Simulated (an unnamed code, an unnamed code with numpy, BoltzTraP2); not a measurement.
# Strain and the band edges of TlCl, part 2 of 2

Wanted: volume and shear deformation potentials of TlCl, with elastic constants from the same runs. The cell was relaxed beforehand at this level; its volume lies 12.0 % under that of the starting entry.

unnamed code; DFT LDA, scalar-relativistic, plane waves, PAW.

So far. Step 5 (Strained cell: uniform, -0.5 %): The pressure is 0.47 GPa.

### 10. Strained cell: along z, +0.5 %

A stretch along z gives the potentials and stresses for that axis.

The cell differs from the one that the last finished run ended in (a 6.117 → 6.144 Å, b 6.117 → 6.144 Å, c 4.569 → 4.591 Å).

input.yaml

```yaml
crystal:
  lattice:
    - [2.0471888316, -5.7932057041, 0.0]
    - [2.0471888316, 5.7932057041, 0.0]
    - [0.0, 0.0, 4.5914644942]
  atoms:
    - { symbol: Tl, position: [0.3912231973, 0.6087768027, 0.75] }
    - { symbol: Tl, position: [0.6087768027, 0.3912231973, 0.25] }
    - { symbol: Cl, position: [0.8588454495, 0.1411545505, 0.25] }
    - { symbol: Cl, position: [0.1411545505, 0.8588454495, 0.75] }
kpoints:
  mp_grid: { grid: [6, 6, 6] }
hamiltonian:
  xc: lda
scf:
  occupations: { method: gaussian, width: 0.01 }
  n_extra_bands: 7
output:
  forces: true
  stress: true
  eigenvalues: true
  eigenstates:
    kpoints:
      - [-0.216043459, -0.216043459, 0.0]
      - [0.5, 0.5, -0.379521666]
      - [0.5, 0.5, -0.38137157]
  write_potential: true
  volumetric_format: npy
relax:
  adjacent_minimum: "off"
  f_tol: 0.002
  max_steps: 30
```

Command:

```console
$ dft run input.yaml --threads 2 --pin off --max-ram 5120MiB --backend cpu --events-out ev --progress --plain --runs-dir out
```

Numbers of over 12 decimals in the logs are rounded to 6 here.

The program printed:

```text
[...]
Crystal: 4 atoms, lattice volume = 108.908 Å³
Basis set: ecut = 420 eV, 2111 PW (Γ)
Bands: 27, of which v1, the nominal top of the filled ones, is band 20 counted from 1 (19 counted from 0)
Symmetry: 8 space group operations
[...]
k-points: 52 of 216
[...]
--- Relaxed structure (3 steps of the walk, 3 accepted, 0 SCFs on fresh bases) ---
  F+E_penalty+E_count = -24384.89792038 eV   max|allowed force component| = 1.672e-4 eV/Å
  atoms:
    - { symbol: Tl, position: [0.390978, 0.609022, 0.75] }
    - { symbol: Tl, position: [0.609022, 0.390978, 0.25] }
    - { symbol: Cl, position: [0.859332, 0.140668, 0.25] }
    - { symbol: Cl, position: [0.140668, 0.859332, 0.75] }
[key lines of the parts left out:]
SCF converged after 4 iterations
Free energy (F): -24384.897920 eV
Fermi energy:    6.512562 eV
P = ⅓ Tr σ = -0.1655 GPa (-1.655 kbar)
```

The job ended after 6.1 s (2 threads of Intel Xeon Platinum 8559C (Emerald Rapids), shared host; peak memory 0.49 GiB).

From the run's Fermi level; bands 1 to 20 are filled. Levels at the listed points:

```csv
k1,k2,k3,band 18 (eV),band 19 (eV),band 20 (eV),band 21 (eV),band 22 (eV),band 23 (eV)
-0.216,-0.216,0,-2.782,-1.609,-1.44,0.9634,2.124,2.542
0.5,0.5,-0.3795,-2.739,-1.627,-0.9728,0.9577,1.956,4.77
0.5,0.5,-0.3814,-2.74,-1.622,-0.9725,0.9576,1.949,4.771
```

### 11. Strained cell: along z, -0.5 %

The same strain reversed: the difference of the two runs gives the linear term.

The cell differs from the one that the last finished run ended in (c 4.591 → 4.546 Å).

input.yaml: that of step 10 with these lines changed.

```diff
@@ -4,3 +4,3 @@
     - [2.0471888316, 5.7932057041, 0.0]
-    - [0.0, 0.0, 4.5914644942]
+    - [0.0, 0.0, 4.5457782803]
   atoms:
```

The program printed:

```text
[...]
Crystal: 4 atoms, lattice volume = 107.824 Å³
Basis set: ecut = 420 eV, 2083 PW (Γ)
Bands: 27, of which v1, the nominal top of the filled ones, is band 20 counted from 1 (19 counted from 0)
Symmetry: 8 space group operations
[...]
k-points: 52 of 216
[...]
--- Relaxed structure (3 steps of the walk, 3 accepted, 0 SCFs on fresh bases) ---
  F+E_penalty+E_count = -24384.89790084 eV   max|allowed force component| = 1.361e-4 eV/Å
  atoms:
    - { symbol: Tl, position: [0.391473, 0.608527, 0.75] }
    - { symbol: Tl, position: [0.608527, 0.391473, 0.25] }
    - { symbol: Cl, position: [0.858381, 0.141619, 0.25] }
    - { symbol: Cl, position: [0.141619, 0.858381, 0.75] }
[key lines of the parts left out:]
SCF converged after 4 iterations
Free energy (F): -24384.897901 eV
Fermi energy:    6.638774 eV
P = ⅓ Tr σ = 0.1706 GPa (1.706 kbar)
```

Elapsed: 5.9 s, on 2 threads; peak memory 0.49 GiB.

From the run's Fermi level; bands 1 to 20 are filled. Levels at the listed points:

```csv
k1,k2,k3,band 18 (eV),band 19 (eV),band 20 (eV),band 21 (eV),band 22 (eV),band 23 (eV)
-0.216,-0.216,0,-2.802,-1.617,-1.368,0.9726,2.165,2.581
0.5,0.5,-0.3795,-2.771,-1.65,-0.9639,0.95,1.991,4.748
0.5,0.5,-0.3814,-2.769,-1.645,-0.9641,0.9504,1.983,4.749
```

### 12. Deformation potentials

Levels of different cells share no zero. Differences between bands need none; single edges are taken against the potential at the nuclei.

This step: DFT LDA, scalar-relativistic, plane waves, PAW (unnamed code with numpy post-processing).

This step gave:

```yaml
modulus_for_uniform_scaling_voigt: 30.2 GPa
conduction_volume_potential: -0.79 eV, from the electrostatic potential at the nuclei
valence_volume_potential: -2.993 eV, from the electrostatic potential at the nuclei
longitudinal_constants: 38.6, 43.9, 44.2 GPa, along x, y and z of the run's Cartesian frame, ions relaxed
effective_acoustic_potentials: 1.37, 3.12 eV, electrons and holes, as the scattering model takes them: the volume part, with a shear part where a uniaxial potential or b and d were obtained; below cubic symmetry the r.m.s. over the strain directions that were run, each counted once
bulk_modulus: 28.3 GPa
volume_deformation_potential_of_the_gap: 2.203 eV, dE_gap/dlnV
pressure_coefficient_of_the_gap: -90.6 meV/GPa
```

Central differences at +-0.005; hydro per unit volume strain; mean over a degenerate set; potential at the nuclei: smooth potential under a Gaussian of 0.2 Å, mean over atoms; neither reference gives absolute potentials. Deformation, by row:

```csv
strain,band,point,kx (Å⁻¹),ky (Å⁻¹),kz (Å⁻¹),"dE/d(strain), from the electrostatic potential at the nuclei (eV)",the same from the deepest semicore band (eV),lowest branch less the mean (eV),highest branch less the mean (eV)
hydro,conduction,Γ-SIGMA_0 0.77,-0.663,0,0,-0.571,-,-,-
hydro,conduction,"(-0.5,0.5,0.38)",0,0.542,-0.522,-0.79,-,-,-
hydro,valence,"(-0.5,0.5,0.38)",0,0.542,-0.524,-2.993,-,-,-
xx,conduction,Γ-SIGMA_0 0.77,-0.663,0,0,1.529,-,-,-
xx,conduction,"(-0.5,0.5,0.38)",0,0.542,-0.522,-2.145,-,-,-
xx,valence,"(-0.5,0.5,0.38)",0,0.542,-0.524,-3.119,-,-,-
yy,conduction,Γ-SIGMA_0 0.77,-0.663,0,0,-0.762,-,-,-
yy,conduction,"(-0.5,0.5,0.38)",0,0.542,-0.522,0.691,-,-,-
yy,valence,"(-0.5,0.5,0.38)",0,0.542,-0.524,-3.726,-,-,-
zz,conduction,Γ-SIGMA_0 0.77,-0.663,0,0,-2.433,-,-,-
zz,conduction,"(-0.5,0.5,0.38)",0,0.542,-0.522,-0.741,-,-,-
zz,valence,"(-0.5,0.5,0.38)",0,0.542,-0.524,-2.349,-,-,-
```

One per cent more volume, by uniform scaling, moves the gap of 1.92 eV by +22 meV.

### 13. Results

```yaml
modulus_for_uniform_scaling_voigt: 30.2 GPa
conduction_volume_potential: -0.79 eV, from the electrostatic potential at the nuclei
valence_volume_potential: -2.993 eV, from the electrostatic potential at the nuclei
longitudinal_constants: 38.6, 43.9, 44.2 GPa, along x, y and z of the run's Cartesian frame, ions relaxed
effective_acoustic_potentials: 1.37, 3.12 eV, electrons and holes, as the scattering model takes them: the volume part, with a shear part where a uniaxial potential or b and d were obtained; below cubic symmetry the r.m.s. over the strain directions that were run, each counted once
bulk_modulus: 28.3 GPa
volume_deformation_potential_of_the_gap: 2.203 eV, dE_gap/dlnV
pressure_coefficient_of_the_gap: -90.6 meV/GPa
```

The gap changes by 2.20 eV per unit of uniform volume strain, and by -91 meV per GPa of hydrostatic pressure. Uniform shrinking of the cell narrows the gap. Pressure strains the axes unevenly, so the pressure coefficient follows from the strain along each axis and is not the volume potential over the bulk modulus. Differences between bands need no reference. Shifts of a single edge depend on the reference, and the one used here is not absolute. Spin–orbit coupling is left out, which can shift and split bands of the heavier elements. Below cubic symmetry pressure strains the axes unequally, so the pressure coefficient is built from the potentials along the axes and differs from −a/B.

[Launcher and loader lines and one remark on files are left out of these logs.]

[Logs are printed without paths, hosts, clocks, repeated set-up lines and the standing remarks that a program may print on its own settings, such as how far it seeks lower states.]

[Hosts, paths, dates, database ids (printed as entryN), source tags and the programs' standing remarks are cut or masked in the printed files.]
